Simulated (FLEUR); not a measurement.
Entries from a set of simulations; values are calculated unless marked as measured.

```json
{"subject": "Collinear magnetic orders of GdAg with FLEUR", "lattice_ang": [[3.653, 0.0, 0.0], [0.0, 7.306, 0.0], [0.0, 3.653, 3.653]], "atoms": [["Gd", 0.5, 0.0, 0.5], ["Gd", 0.5, 0.5, 0.5], ["Ag", 0.0, 0.0, 0.0], ["Ag", 0.0, 0.5, 0.0]], "method": "PBE with U = 6.7 eV, J = 0.7 eV on Gd f; all-electron FLAPW, Dirac cores, scalar-relativistic bands (and 1 further level or step)", "program": "FLEUR MaX-R8.1", "settings_of_one_run": "kmax 3.6 1/bohr, gmax 10.8 1/bohr, muffin tin radii Gd: 2.8, Ag: 2.8 bohr, lmax Gd: [10, 8], Ag: [10, 8], hist occupations, smearing width 0.03 eV, mixer Anderson, mixing 0.05, max iterations 130, stop 0.0001 me/bohr³, collinear spin, 6×3×6 k-mesh, double counting FLL, mesh matched on, seeded occupations whole cubic f orbitals, Hund's first rule, starting moments 7 -7 0 0 μB", "cost": "4 runs, 6.5 min in all on 4 MPI ranks of Arm Neoverse V1, shared host (the runs of this entry)", "notes": "This is the lowest of 3 finished starts, no proof of the ground state.", "results": {"lowest_state_found": "antiferromagnetic (initial antiferro q=(0,1/2,1/2) +-)", "largest_site_spin_moment": "7.23 μB", "next_finished_state": "antiferromagnetic, 12.2 meV a seeded atom higher", "orbital_moment_on_the_atom_of_largest_spin_along_its_spin_spin_orbit_run": "-0.0148 μB", "spin_plus_orbital_moment": "Gd 7.21 μB"}}
```

[Logs and program files are shortened in this print: banners, set-up blocks, solver, clock and traceback lines can be left out without a mark of their own.]

[Logs are printed without paths, hosts, clocks, repeated set-up lines and the standing remarks that a program may print on its own settings, such as how far it seeks lower states.]

[Hosts, paths, dates, database ids (printed as entryN), source tags and the programs' standing remarks are cut or masked in the printed files.]

[Where a cell is said to come from a database of computed structures, the database is the Materials Project.]
